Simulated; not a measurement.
## Ti (Fm-3m, 1 atom in the cell): vibrational entropy S against temperature, fitted and tested on a withheld row

This is not the structure that Ti takes at ambient pressure and room temperature (hexagonal, No. 194); it is a model or a phase of other conditions.

System: Ti (Fm-3m, 1 atom in the cell), 1 Ti in the cell. Cell as run: a = 2.868, b = 2.868, c = 2.868 Å, angles 60.0, 60.0, 60.0°, 1 atoms. From the study “Ti (Fm-3m, 1 atom in the cell): from the cell to its phonons”.

Method: DFT PBEsol, scalar-relativistic, plane waves, PAW. Settings shared by all rows: cutoff 420 eV, 16×16×16 k-mesh, 4×4×4 q-mesh, Methfessel-Paxton occupations, smearing width 0.15 eV. These are harmonic frequencies at zero temperature: anharmonic shifts, linewidths and thermal expansion are left out.

Harmonic thermodynamic functions per atom, from the density of states. Interpolated from a 4×4×4 q mesh.

The table, with one value held back:

```
temperature (K)  vibrational entropy S (J/mol-atom/K)
              0                                  0.00
             50                                  2.74
            100                                 11.03
            200                                 24.93
            300                                 34.34
            400                                 41.26
            500                                 46.70
            600                                 51.18
            700                                     ?
            800                                 58.30
            900                                 61.22
           1000                                 63.83
```

**Question.** Fit the rows given and predict the vibrational entropy S at temperature = 700 K.

**Law.** At high temperature the harmonic entropy is S = 3R [ln(T/θ₀) + 1] + b/T², with kθ₀ the geometric mean of ħω, so S − 3R ln T is a straight line in 1/T² (3R = 24.943 J/(mol K), T in K). Only rows from 300 K up are used. In symbols, S − 3R ln T = c0 + c1 (10⁴/T²), with vibrational entropy S in J/mol-atom/K.

**Fit.** Least squares on 7 rows: the means are 0.0399084 for 10⁴/T² and -108.311 for S − 3R ln T; the sums about the means are Sxx = 0.00797109 and Sxy = 0.0425138. So c1 = Sxy/Sxx = 5.3335 and c0 = -108.311 − c1 × 0.0399084 = -108.524.

```
temperature (K)    10⁴/T²  S − 3R ln T  computed     fit  computed − fit
            300   0.11111    -107.9317     34.34  34.340           0.000
            400    0.0625    -108.1875     41.26  41.257           0.003
            500      0.04    -108.3135     46.70  46.703          -0.003
            600  0.027778    -108.3812     51.18  51.185          -0.005
            800  0.015625    -108.4369     58.30  58.296           0.004
            900  0.012346    -108.4549     61.22  61.217           0.003
           1000      0.01    -108.4729     63.83  63.832          -0.002
```

The intercept is 3R (1 − ln θ₀), so θ₀ = exp(1 − c0/3R) = 211 K, or 146 cm⁻¹.

**Prediction.** At temperature = 700 K, 10⁴/T² = 0.020408, the fit gives S − 3R ln T = -108.4152, so the law predicts 54.991 J/mol-atom/K. The computed value is 54.99 J/mol-atom/K, within one unit of its last digit of the prediction. The row lies between fitted rows, so this is an interpolation.

The run (DFPT phonons, PBEsol, Ti, 1 atom, k-mesh 16×16×16, cutoff 420 eV, q-mesh 4×4×4) took 53 s on 4 threads of Arm Neoverse V2, shared host.

[Logs are printed without paths, hosts, clocks, repeated set-up lines and the standing remarks that a program may print on its own settings, such as how far it seeks lower states.]

[Hosts, paths, dates, database ids (printed as entryN), source tags and the programs' standing remarks are cut or masked in the printed files.]
